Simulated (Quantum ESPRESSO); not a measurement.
**ZrO2 (Cubic zirconia): phonon frequency against volume, with a fit**

Aim: the Grüneisen parameter and the pressure coefficient of an optical mode of ZrO2 (Cubic zirconia).

Method: DFT PBE, scalar-relativistic, plane waves, PseudoDojo norm-conserving pseudopotentials, in Quantum ESPRESSO 7.5.

The database entry behind the starting cell differs from later determinations by our own check (about 0.5 % short), so it need not match the best structure at ambient conditions.

### Step 1. The relaxed structure

It takes space group Fm-3m (No. 225, cubic). The conventional cell has a = 5.113 Å, b = 5.113 Å, c = 5.113 Å, α = 90.00°, β = 90.00°, γ = 90.00°. Zr has 8 O at 2.21 Å nearest. Nearest to O lie 4 Zr at 2.21 Å. Farther neighbours and most contacts between anions are not listed.

This is the cell after its relaxation at this level of theory, not the database cell from which that began.

### Step 2. Runs at several volumes

The relaxed cell is scaled uniformly; in this structure symmetry fixes all atoms, so nothing has to be relaxed anew. Each volume gets a ground state and a response at Γ. The mode followed is the highest one without the macroscopic field, of symmetry T2g; longitudinal polar modes lie higher. Cutoff 92 Ry, k mesh 8×8×8.

From the response at V/V₀ = 0.94:

Log:

```text
[banners, grids, parts of the stress and lines that vanish by symmetry left out]
Program PHONON v.7.5
     Reading xml data from directory:

[...]
Exchange-correlation= PBE
                           (   1   4   3   4   0   0   0)
[...]
kinetic-energy cut-off    =      92.0000  Ry
     charge density cut-off    =     368.0000  Ry
     convergence threshold     =      1.0E-18
[...]
Exchange-correlation= PBE
                           (   1   4   3   4   0   0   0)
[...]
q = (   0.0000000   0.0000000   0.0000000 )
     49 Sym.Ops. (with q -> -q+G )
     G cutoff =  417.5446  (  25269 G-vectors)     FFT grid: ( 45, 45, 45)
     number of k points=    29
[...]
Mode symmetry, O_h (m-3m)  point group:
[...]
Dielectric constant
[...]
End of electric fields calculation
          Dielectric constant in cartesian axis
          (       5.701580137      -0.000000000      -0.000000000 )
          (      -0.000000000       5.701580137       0.000000000 )
          (      -0.000000000       0.000000000       5.701580137 )
          Effective charges (d Force / dE) in cartesian axis without acoustic sum rule applied (asr)
           atom    1  Zr    Mean Z*:        5.76190
      Ex  (        5.76190       -0.00000       -0.00000 )
      Ey  (       -0.00000        5.76190        0.00000 )
      Ez  (       -0.00000        0.00000        5.76190 )
           atom    2  O     Mean Z*:       -2.88080
      Ex  (       -2.88080       -0.00000       -0.00000 )
      Ey  (       -0.00000       -2.88080       -0.00000 )
      Ez  (       -0.00000       -0.00000       -2.88080 )
           atom    3  O     Mean Z*:       -2.88080
      Ex  (       -2.88080       -0.00000       -0.00000 )
      Ey  (       -0.00000       -2.88080       -0.00000 )
      Ez  (       -0.00000       -0.00000       -2.88080 )
          Effective charges Sum: Mean:        0.00030
[...]
Effective charges (d Force / dE) in cartesian axis with asr applied:
           atom    1  Zr    Mean Z*:        5.76180
[...]
atom    2  O     Mean Z*:       -2.88090
[...]
atom    3  O     Mean Z*:       -2.88090
[...]
Representation #   1 modes #   1   2   3
[...]
End of self-consistent calculation
     Convergence has been achieved
     Representation #   2 modes #   4   5   6
[...]
End of self-consistent calculation
     Convergence has been achieved
     Representation #   3 modes #   7   8   9
[...]
End of self-consistent calculation
     Convergence has been achieved
[...]
Dielectric constant in cartesian axis
          (       5.701580137      -0.000000000      -0.000000000 )
          (      -0.000000000       5.701580137       0.000000000 )
          (      -0.000000000       0.000000000       5.701580137 )
          Effective charges (d Force / dE) in cartesian axis without acoustic sum rule applied (asr)
           atom    1  Zr    Mean Z*:        5.76190
      Ex  (        5.76190       -0.00000       -0.00000 )
      Ey  (       -0.00000        5.76190        0.00000 )
      Ez  (       -0.00000        0.00000        5.76190 )
           atom    2  O     Mean Z*:       -2.88080
      Ex  (       -2.88080       -0.00000       -0.00000 )
      Ey  (       -0.00000       -2.88080       -0.00000 )
      Ez  (       -0.00000       -0.00000       -2.88080 )
           atom    3  O     Mean Z*:       -2.88080
      Ex  (       -2.88080       -0.00000       -0.00000 )
      Ey  (       -0.00000       -2.88080       -0.00000 )
      Ez  (       -0.00000       -0.00000       -2.88080 )
          Effective charges Sum: Mean:        0.00030
[...]
Effective charges (d Force / dE) in cartesian axis with asr applied:
           atom    1  Zr    Mean Z*:        5.76180
[...]
atom    2  O     Mean Z*:       -2.88090
[...]
atom    3  O     Mean Z*:       -2.88090
[...]
q = (    0.000000000   0.000000000   0.000000000 )
[...]
freq (    1) =      -0.041696 [THz] =      -1.390841 [cm-1]
     freq (    2) =      -0.041696 [THz] =      -1.390841 [cm-1]
     freq (    3) =      -0.041696 [THz] =      -1.390841 [cm-1]
     freq (    4) =       8.619664 [THz] =     287.521057 [cm-1]
     freq (    5) =       8.619664 [THz] =     287.521057 [cm-1]
     freq (    6) =       8.619664 [THz] =     287.521057 [cm-1]
     freq (    7) =      18.085631 [THz] =     603.271707 [cm-1]
     freq (    8) =      18.085631 [THz] =     603.271707 [cm-1]
     freq (    9) =      18.085631 [THz] =     603.271707 [cm-1]
[...]
Mode symmetry, O_h (m-3m)  point group:
     freq (   1-   3) =         -1.4  [cm-1]   --> T_1u G_15  G_4- I
     freq (   4-   6) =        287.5  [cm-1]   --> T_1u G_15  G_4- I
     freq (   7-   9) =        603.3  [cm-1]   --> T_2g G_25' G_5+ R

   JOB DONE.
```

One volume, V/V₀ = 1.03, is held back as a test.

```csv
V/V₀,volume (Å³/atom),pressure (GPa),ω (cm⁻¹)
0.94,10.471,16.67,603.27
0.97,10.805,7.68,576.09
1,11.139,0.00,550.50
1.03,11.474,-6.57,held back
1.06,11.808,-12.18,503.62
```

### Step 3. The fit

The mode Grüneisen parameter is γ = −d ln ω / d ln V.

```csv
ln(V/V₀),ln ω
-0.0619,6.4024
-0.0305,6.3563
0.0000,6.3108
0.0583,6.2218
```

A straight line through these points has the slope -1.504, so γ = 1.50; at V/V₀ = 1.03 it predicts ω = exp(6.3100 − 0.0445) = 526.13 cm⁻¹.

A parabola of pressure against ln V through V/V₀ = 0.97, 1 and 1.03 gives the bulk modulus B = −dP/d ln V = 237 GPa at V₀. With ω₀ from the fitted line the pressure coefficient follows as dω/dP = γ ω₀ / B = 1.50 × 550.0 / 237 = 3.49 cm⁻¹/GPa.

### Step 4. The run that was held back

Log:

```text
[banners, grids, parts of the stress and lines that vanish by symmetry left out]
[banner, memory and clock lines left out]
Program PHONON v.7.5

[...]
Exchange-correlation= PBE
                           (   1   4   3   4   0   0   0)
[...]
kinetic-energy cut-off    =      92.0000  Ry
     charge density cut-off    =     368.0000  Ry
     convergence threshold     =      1.0E-18
[...]
Exchange-correlation= PBE
                           (   1   4   3   4   0   0   0)
[...]
q = (   0.0000000   0.0000000   0.0000000 )
     49 Sym.Ops. (with q -> -q+G )
     G cutoff =  443.7883  (  27581 G-vectors)     FFT grid: ( 45, 45, 45)
     number of k points=    29
[...]
Mode symmetry, O_h (m-3m)  point group:
[...]
Dielectric constant
[...]
End of electric fields calculation
          Dielectric constant in cartesian axis
          (       5.827134607       0.000000000       0.000000000 )
          (       0.000000000       5.827134607      -0.000000000 )
          (       0.000000000      -0.000000000       5.827134607 )
          Effective charges (d Force / dE) in cartesian axis without acoustic sum rule applied (asr)
           atom    1  Zr    Mean Z*:        5.74574
      Ex  (        5.74574        0.00000       -0.00000 )
      Ey  (       -0.00000        5.74574        0.00000 )
      Ez  (       -0.00000        0.00000        5.74574 )
           atom    2  O     Mean Z*:       -2.87270
      Ex  (       -2.87270       -0.00000       -0.00000 )
      Ey  (       -0.00000       -2.87270        0.00000 )
      Ez  (       -0.00000        0.00000       -2.87270 )
[...]
(       0.000000000      -0.000000000       5.827134607 )
          Effective charges (d Force / dE) in cartesian axis without acoustic sum rule applied (asr)
           atom    1  Zr    Mean Z*:        5.74574
      Ex  (        5.74574        0.00000       -0.00000 )
      Ey  (       -0.00000        5.74574        0.00000 )
      Ez  (       -0.00000        0.00000        5.74574 )
           atom    2  O     Mean Z*:       -2.87270
      Ex  (       -2.87270       -0.00000       -0.00000 )
      Ey  (       -0.00000       -2.87270        0.00000 )
      Ez  (       -0.00000        0.00000       -2.87270 )
           atom    3  O     Mean Z*:       -2.87270
      Ex  (       -2.87270       -0.00000       -0.00000 )
      Ey  (       -0.00000       -2.87270        0.00000 )
      Ez  (       -0.00000        0.00000       -2.87270 )
          Effective charges Sum: Mean:        0.00034
[...]
Effective charges (d Force / dE) in cartesian axis with asr applied:
           atom    1  Zr    Mean Z*:        5.74563
[...]
atom    2  O     Mean Z*:       -2.87281
[...]
atom    3  O     Mean Z*:       -2.87281
[...]
q = (    0.000000000   0.000000000   0.000000000 )
[...]
freq (    1) =      -0.018294 [THz] =      -0.610223 [cm-1]
     freq (    2) =      -0.018294 [THz] =      -0.610223 [cm-1]
     freq (    3) =      -0.018294 [THz] =      -0.610223 [cm-1]
     freq (    4) =       5.496129 [THz] =     183.331128 [cm-1]
     freq (    5) =       5.496129 [THz] =     183.331128 [cm-1]
     freq (    6) =       5.496129 [THz] =     183.331128 [cm-1]
     freq (    7) =      15.780292 [THz] =     526.373878 [cm-1]
     freq (    8) =      15.780292 [THz] =     526.373878 [cm-1]
     freq (    9) =      15.780292 [THz] =     526.373878 [cm-1]
[...]
Mode symmetry, O_h (m-3m)  point group:
     freq (   1-   3) =         -0.6  [cm-1]   --> T_1u G_15  G_4- I
     freq (   4-   6) =        183.3  [cm-1]   --> T_1u G_15  G_4- I
     freq (   7-   9) =        526.4  [cm-1]   --> T_2g G_25' G_5+ R
```

It gives 526.37 cm⁻¹ against the predicted 526.13 cm⁻¹, a miss of 0.2 cm⁻¹.

### Step 5. Results

```yaml
mode_grueneisen_parameter: 1.504
bulk_modulus: 237 GPa
pressure_coefficient: 3.49 cm⁻¹/GPa
```

**Reading.** The highest optical mode of ZrO2 (Cubic zirconia) without the LO-TO term stiffens by 3.49 cm⁻¹ a GPa near the relaxed volume, with γ = 1.50. The power law meets all 5 runs within 0.09 %; between neighbouring volumes γ runs from 1.47 to 1.54. Such a coefficient turns a measured shift of this mode into a hydrostatic stress; uniaxial or biaxial stress splits the mode and needs deformation potentials. These are harmonic values at zero temperature for the structure held cubic, which a run at Γ can't show to be stable; the bulk modulus rests on three points.

Wall times in the study that this comes from, which may hold more runs than are used here (PBE, ZrO2, 3 atoms, k-mesh 8×8×8, cutoff 92 Ry), all on 4 MPI ranks of Intel Xeon Platinum 8375C at 2.90GHz (Ice Lake), shared host:

| program | run | runs | wall time |
| --- | --- | --- | --- |
| Quantum ESPRESSO's pw.x | SCF | 5 | 11 to 15 s each |
| Quantum ESPRESSO's ph.x | phonons by linear response | 5 | 3.1 to 3.4 min each |

Each time is that of one step. Some steps read the files of earlier runs, which need not all be listed here.

[Host names and launcher messages were left out of these logs when they were recorded.]

[Logs are printed without paths, hosts, clocks, repeated set-up lines and the standing remarks that a program may print on its own settings, such as how far it seeks lower states.]

[Hosts, paths, dates, database ids (printed as entryN), source tags and the programs' standing remarks are cut or masked in the printed files.]
